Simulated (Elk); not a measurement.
## CdSe (Cadmoselite): convergence and level of theory in optics

How far do the settings move the optical read-outs of CdSe (Cadmoselite)? The cell comes from an older database entry, whose edges can differ from later determinations, mostly by under a per cent.

Program: Elk 11.2.3 (patched build). Level of theory: DFT, LDA, all-electron APW+lo, Dirac cores, scalar-relativistic bands, independent-particle optical response without local fields. Results are calculated unless marked as measured.

This is a report of a sequence of runs, with most program output left out.

The database entry behind the starting cell differs from later determinations by our own check (inner coordinate of an old entry), so it need not match the best structure at ambient conditions.

**1. Set-up**

The structure is hexagonal, space group P6_3mc (No. 186). Conventional cell: a = 4.300 Å, b = 4.300 Å, c = 7.020 Å, α = 90.00°, β = 90.00°, γ = 120.00°. Cd has 4 Se at 2.61 to 2.70 Å nearest. Nearest to Se lie 4 Cd at 2.61 to 2.70 Å. Farther neighbours and most contacts between anions are not listed.

Structure file:

```cif
data_structure
_symmetry_space_group_name_H-M 'P 1'
_symmetry_Int_Tables_number 1
_cell_length_a 4.3000
_cell_length_b 4.3000
_cell_length_c 7.0200
_cell_angle_alpha 90.000
_cell_angle_beta 90.000
_cell_angle_gamma 120.000
_cell_volume 112.41
loop_
_atom_site_label
_atom_site_type_symbol
_atom_site_fract_x
_atom_site_fract_y
_atom_site_fract_z
_atom_site_occupancy
Cd1 Cd 0.66667 0.33333 0.50000 1
Cd2 Cd 0.33333 0.66667 0.00000 1
Se3 Se 0.66667 0.33333 0.88500 1
Se4 Se 0.33333 0.66667 0.38500 1
```

**2. Ground state**

First the ground state: is it a metal or has it a gap?

This step: DFT, LDA, all-electron APW+lo, Dirac cores, scalar-relativistic bands, ground state (Elk 11.2.3 (patched build)).

elk.in

```
tasks
  0
  120

xctype
  3

nempty
  9

lorbcnd
  .true.

rgkmax
  7.0

swidth
  0.0018375

maxscl
  100

epsengy
  1e-05

sppath
  './'

avec
  8.125822335920 0.000000000000 0.000000000000
  -4.062911167960 7.037168569546 0.000000000000
  0.000000000000 0.000000000000 13.265877394873

atoms
  2
  'Cd.in'
  2
  0.666666666667 0.333333333333 0.500000000000   0.000 0.000 0.000
  0.333333333333 0.666666666667 0.000000000000   0.000 0.000 0.000
  'Se.in'
  2
  0.666666666667 0.333333333333 0.885000000000   0.000 0.000 0.000
  0.333333333333 0.666666666667 0.385000000000   0.000 0.000 0.000

ngridk
  9 9 4
```

On the command line:

```sh
$ OMP_NUM_THREADS=4 elk
```

Wall time 50 s (4 threads of Arm Neoverse V2, shared host); peak memory 0.19 GiB; 3.2 min of CPU time.

Read-outs, printed or worked out from the files:

```
total energy           : -16036 Ha
Fermi energy           : 2.684 eV
DOS at the Fermi level : 0.007763 states/eV/cell
gap on the k-mesh      : 0.4252 eV
direct gap on the mesh : 0.4252 eV
```

There is a gap, 0.43 eV on this mesh (points off the mesh can give less), so no carriers' term is needed.

**3. Independent particles**

The spectrum is a sum over vertical transitions between filled and empty bands at the fixed density, so many empty bands are needed.

This step: DFT, LDA, all-electron APW+lo, Dirac cores, scalar-relativistic bands, independent-particle optical response without local fields (Elk 11.2.3 (patched build)).

Edit elk.in of step 2 so:

```diff
@@ -1,4 +1,7 @@
 tasks
-  0
-  120
+  121
+
+optcomp
+  1 1
+  3 3
 
@@ -17,9 +20,7 @@
 swidth
-  0.0018375
+  0.0055124
 
-maxscl
-  100
-
-epsengy
-  1e-05
+wplot
+  400 100 0
+  0.0 0.58799
```

On the command line:

```sh
$ OMP_NUM_THREADS=4 elk
```

Wall time 2.5 s (4 threads); peak memory 0.05 GiB.

Read-outs, printed or worked out from the files:

* electronic dielectric constant ε∞, mean over x, y and z (by symmetry where fewer were run): 15.72

The Im ε has structure finer than the step of the table below, so its rows give means over 0.5 eV, whole bins alone (the curve runs from 0 to 16.0 eV). Peaks (eV: height): E ∥ x 0.44: 12.0, 1.48: 3.13, 4.40: 9.18, 6.04: 9.64; E ∥ z 0.44: 12.5, 1.44: 5.49, 3.52: 9.90, 4.68: 11.1, 6.04: 11.1, 7.24: 6.98.

Sum at mesh points, not converged in k; values under the direct gap are tails of Lorentzian lines. Im ε against photon energy; means over each step:

```
photon energy (eV)  E ∥ x  E ∥ z
               0.5   7.19   7.49
               1.0   1.32   1.75
               1.5   2.57   3.51
               2.0   2.17   1.54
               2.5   4.02   3.27
               3.0   4.48   3.98
               3.5   6.70   8.01
               4.0   7.19   7.67
               4.5   8.30   9.56
               5.0   6.46   5.17
               5.5   6.88   4.80
               6.0   8.70   9.42
               6.5   6.84   6.30
               7.0   6.42   5.94
               7.5   5.48   5.52
               8.0   3.51   3.35
               8.5   2.59   2.63
               9.0   2.35   2.39
               9.5   1.73   2.15
              10.0   1.50   1.47
              10.5   1.46   1.14
              11.0   1.43   1.41
              11.5   1.00   1.10
              12.0  0.833  0.831
              12.5  0.851  0.815
              13.0  0.784  0.808
              13.5  0.851  0.888
              14.0  0.843  0.950
              14.5  0.707  0.732
              15.0  0.677  0.693
              15.5  0.653  0.660
```

**4. RPA with local fields**

Local fields let the induced charge screen the field inside the cell, which as a rule lowers ε, most along directions where the density is uneven.

This step: DFT, LDA, all-electron APW+lo, Dirac cores, scalar-relativistic bands, RPA, optical limit (Elk 11.2.3 (patched build)).

Edit elk.in of step 3 so:

```diff
@@ -1,3 +1,9 @@
 tasks
-  121
+  320
+
+fxctype
+  1
+
+gmaxrf
+  2.0
```

On the command line:

```sh
$ OMP_NUM_THREADS=4 elk
```

It took 8.8 min on 4 threads; peak memory 0.17 GiB.

The run was cut off at its time limit.

**5. Bootstrap kernel**

The bootstrap kernel takes its long-range strength from the dielectric function itself, with no typed parameter.

This step: DFT, LDA, all-electron APW+lo, Dirac cores, scalar-relativistic bands, linear-response TDDFT with the bootstrap kernel, optical limit (Elk 11.2.3 (patched build)).

Edit elk.in of step 4 so:

```diff
@@ -4,3 +4,3 @@
 fxctype
-  1
+  210
```

On the command line:

```sh
$ OMP_NUM_THREADS=4 elk
```

Run time: 8.8 min. Hardware: 4 threads; peak memory 0.17 GiB.

The run was cut off at its time limit.

**6. Ground state with PBE**

The potential changes, so the ground state is converged anew from the last density.

This step: DFT, PBE, all-electron APW+lo, Dirac cores, scalar-relativistic bands, ground state (Elk 11.2.3 (patched build)).

Edit elk.in of step 5 so:

```diff
@@ -1,16 +1,7 @@
 tasks
-  320
-
-fxctype
-  210
-
-gmaxrf
-  2.0
-
-optcomp
-  1 1
-  3 3
+  1
+  120
 
 xctype
-  3
+  20
 
@@ -26,7 +17,9 @@
 swidth
-  0.0055124
+  0.0018375
 
-wplot
-  400 100 0
-  0.0 0.58799
+maxscl
+  100
+
+epsengy
+  1e-05
```

On the command line:

```sh
$ OMP_NUM_THREADS=4 elk
```

Run time: 58 s. Hardware: 4 threads; peak memory 0.21 GiB.

Numbers from this step:

* total energy: -16053 Ha
* Fermi energy: 3.110 eV
* DOS at the Fermi level: 5.87e-4 states/eV/cell
* gap on the k-mesh: 0.6877 eV
* direct gap on the mesh: 0.6877 eV

With PBE the gap on the mesh is 0.69 eV, against 0.43 eV in the first ground state.

**7. Functional PBE**

Another local or semilocal functional on the same cell shows how much of the result is the choice of functional.

This step: DFT, PBE, all-electron APW+lo, Dirac cores, scalar-relativistic bands, independent-particle optical response without local fields (Elk 11.2.3 (patched build)).

Edit elk.in of step 6 so:

```diff
@@ -1,4 +1,7 @@
 tasks
-  1
-  120
+  121
+
+optcomp
+  1 1
+  3 3
 
@@ -17,9 +20,7 @@
 swidth
-  0.0018375
+  0.0055124
 
-maxscl
-  100
-
-epsengy
-  1e-05
+wplot
+  400 100 0
+  0.0 0.58799
```

On the command line:

```sh
$ OMP_NUM_THREADS=4 elk
```

Run time: 2.5 s. Hardware: 4 threads; peak memory 0.05 GiB; 10 s of CPU time.

This step gave:

```
electronic dielectric constant ε∞, mean over x, y and z (by symmetry where fewer were run) : 9.350
```

The Im ε, E ∥ x has structure finer than the step of the table below, so its rows give means over 0.5 eV, whole bins alone (the curve runs from 0 to 16.0 eV). Peaks (eV: height): base run 0.44: 12.0, 1.48: 3.13, 4.40: 9.18, 6.04: 9.64; functional PBE 0.68: 5.08, 1.64: 2.67, 4.52: 8.97, 6.20: 9.40.

The runs together, line E ∥ x. The Im ε, E ∥ x by photon energy; means over each step:

```
photon energy (eV)  base run  functional PBE
               0.5      7.19            2.45
               1.0      1.32            1.61
               1.5      2.57            1.74
               2.0      2.17            1.74
               2.5      4.02            3.31
               3.0      4.48            3.74
               3.5      6.70            5.92
               4.0      7.19            6.19
               4.5      8.30            8.36
               5.0      6.46            7.04
               5.5      6.88            5.85
               6.0      8.70            8.37
               6.5      6.84            7.32
               7.0      6.42            6.48
               7.5      5.48            5.85
               8.0      3.51            3.90
               8.5      2.59            2.72
               9.0      2.35            2.47
               9.5      1.73            1.89
              10.0      1.50            1.50
              10.5      1.46            1.45
              11.0      1.43            1.45
              11.5      1.00            1.16
              12.0     0.833           0.841
              12.5     0.851           0.826
              13.0     0.784           0.837
              13.5     0.851           0.825
              14.0     0.843           0.880
              14.5     0.707           0.717
              15.0     0.677           0.686
              15.5     0.653           0.673
```

ε∞ goes from 15.7 to 9.35, at about the same cost with the bands' step included (this step alone took 2.5 s, against 2.5 s).

**8. Ground state with TB-mBJ**

This step: DFT, mBJ, all-electron APW+lo, Dirac cores, scalar-relativistic bands, ground state (Elk 11.2.3 (patched build)).

Edit elk.in of step 7 so:

```diff
@@ -1,10 +1,10 @@
 tasks
-  121
-
-optcomp
-  1 1
-  3 3
+  1
+  120
 
 xctype
-  20
+  100 208 12
+
+metagga
+  .true.
 
@@ -20,7 +20,9 @@
 swidth
-  0.0055124
+  0.0018375
 
-wplot
-  400 100 0
-  0.0 0.58799
+maxscl
+  100
+
+epsengy
+  1e-05
```

On the command line:

```sh
$ OMP_NUM_THREADS=4 elk
```

Elapsed: 3.3 min, on 4 threads; peak memory 0.57 GiB; 13 min of CPU time.

Numbers from this step:

```
Fermi energy           : 4.183 eV
DOS at the Fermi level : 2.03e-9 states/eV/cell
gap on the k-mesh      : 2.184 eV
direct gap on the mesh : 2.184 eV
```

With TB-mBJ the gap on the mesh is 2.18 eV, against 0.43 eV in the first ground state.

**9. Functional TB-mBJ**

The TB-mBJ potential is a meta-GGA potential fitted to gaps; it has no energy functional, so it serves for bands and spectra only.

This step: DFT, mBJ, all-electron APW+lo, Dirac cores, scalar-relativistic bands, independent-particle optical response without local fields (Elk 11.2.3 (patched build)).

Edit elk.in of step 8 so:

```diff
@@ -1,4 +1,7 @@
 tasks
-  1
-  120
+  121
+
+optcomp
+  1 1
+  3 3
 
@@ -20,9 +23,7 @@
 swidth
-  0.0018375
+  0.0055124
 
-maxscl
-  100
-
-epsengy
-  1e-05
+wplot
+  400 100 0
+  0.0 0.58799
```

On the command line:

```sh
$ OMP_NUM_THREADS=4 elk
```

It took 2.7 s on 4 threads; peak memory 0.09 GiB.

Numbers from this step:

* electronic dielectric constant ε∞, mean over x, y and z (by symmetry where fewer were run): 5.081

TB-mBJ gaps from this build of Elk lie 0.1 to 0.25 eV off published all-electron values in test cases. The sum runs over mesh points 0.22 Å⁻¹ apart with no interpolation, so peaks are partly noise of the mesh and static values carry its error.

The Im ε, E ∥ x has structure finer than the step of the table below, so its rows give means over 0.5 eV, whole bins alone (the curve runs from 0 to 16.0 eV). Peaks (eV: height): base run 0.44: 12.0, 1.48: 3.13, 4.40: 9.18, 6.04: 9.64; functional TB-mBJ 5.40: 7.49, 6.92: 7.85.

The runs together, line E ∥ x. Im ε, E ∥ x against photon energy; means over each step:

```
photon energy (eV)  base run  functional TB-mBJ
               0.5      7.19             0.0219
               1.0      1.32             0.0495
               1.5      2.57              0.100
               2.0      2.17              0.386
               2.5      4.02              0.567
               3.0      4.48               1.14
               3.5      6.70               1.81
               4.0      7.19               2.47
               4.5      8.30               4.37
               5.0      6.46               5.21
               5.5      6.88               7.05
               6.0      8.70               5.77
               6.5      6.84               6.34
               7.0      6.42               7.32
               7.5      5.48               6.30
               8.0      3.51               6.40
               8.5      2.59               4.57
               9.0      2.35               3.08
               9.5      1.73               2.67
              10.0      1.50               2.22
              10.5      1.46               1.60
              11.0      1.43               1.30
              11.5      1.00               1.28
              12.0     0.833               1.31
              12.5     0.851               1.10
              13.0     0.784              0.784
              13.5     0.851              0.926
              14.0     0.843              0.829
              14.5     0.707              0.767
              15.0     0.677              0.816
              15.5     0.653              0.692
```

ε∞ goes from 15.7 to 5.08, at 3.9 times the base run's time with the bands' step included (this step alone took 2.7 s, against 2.5 s).

**10. RPA with local fields, TB-mBJ**

The induced potential is part of this response.

This step: DFT, mBJ, all-electron APW+lo, Dirac cores, scalar-relativistic bands, RPA, optical limit (Elk 11.2.3 (patched build)).

Edit elk.in of step 9 so:

```diff
@@ -1,3 +1,9 @@
 tasks
-  121
+  320
+
+fxctype
+  1
+
+gmaxrf
+  2.0
```

On the command line:

```sh
$ OMP_NUM_THREADS=4 elk
```

Run time: 8.8 min. Hardware: 4 threads; peak memory 0.33 GiB.

The run was cut off at its time limit.

**11. Bootstrap kernel, TB-mBJ**

This step: DFT, mBJ, all-electron APW+lo, Dirac cores, scalar-relativistic bands, linear-response TDDFT with the bootstrap kernel, optical limit (Elk 11.2.3 (patched build)).

Edit elk.in of step 10 so:

```diff
@@ -4,3 +4,3 @@
 fxctype
-  1
+  210
```

On the command line:

```sh
$ OMP_NUM_THREADS=4 elk
```

Elapsed: 8.8 min, on 4 threads; peak memory 0.33 GiB.

The run was cut off at its time limit.

**12. The ladder**

Missteps, static runs and runs along another axis are left out of this table.

Times include the step that made the bands; memory is that of the last step alone.

Times are for 4 threads of Arm Neoverse V2, shared host. The series side by side:

| no. | run | electronic dielectric constant ε∞, mean over x, y and z (by symmetry where fewer were run) | time | memory (GiB) |
| --- | --- | --- | --- | --- |
| 1 | independent particles | 15.72 | 52 s | 0.05 |
| 2 | functional PBE | 9.350 | 61 s | 0.05 |
| 3 | functional TB-mBJ | 5.081 | 3.4 min | 0.09 |

**13. What came out**

```
electronic dielectric constant ε∞, mean over x, y and z (by symmetry where fewer were run) (independent particles) : 15.7
```

In words: ε∞ moves most in “functional TB-mBJ” (-68 %) and “functional PBE” (-41 %). On the mesh the gap is 0.43 eV and the least direct gap 0.43 eV. With PBE the gap on the mesh is 0.69 eV, against 0.43 eV in the first ground state. With TB-mBJ the gap on the mesh is 2.18 eV, against 0.43 eV in the first ground state. Across the runs of step 12 the electronic dielectric constant ε∞, mean over x, y and z (by symmetry where fewer were run) runs from 5.08 (functional TB-mBJ) to 15.7 (independent particles), while the wall time spans a factor of 3.9. Excitons and phonon-assisted transitions are missing, and so are local fields; LDA gaps are as a rule too small, which pulls the onset down and ε∞ up. In the base run the sum runs over mesh points 0.22 Å⁻¹ apart with no interpolation, so peaks are partly noise of the mesh; over so small a direct gap single mesh points weigh heavily, so ε∞, n and their changes from run to run can be far off. Besides steps told in other documents, this task had 4 steps that ran out of time; those not told in a step above aren't shown.

[Machine, clock and banner lines and Python warnings are left out of the logs.]

[Logs are printed without paths, hosts, clocks, repeated set-up lines and the standing remarks that a program may print on its own settings, such as how far it seeks lower states.]

[Hosts, paths, dates, database ids (printed as entryN), source tags and the programs' standing remarks are cut or masked in the printed files.]
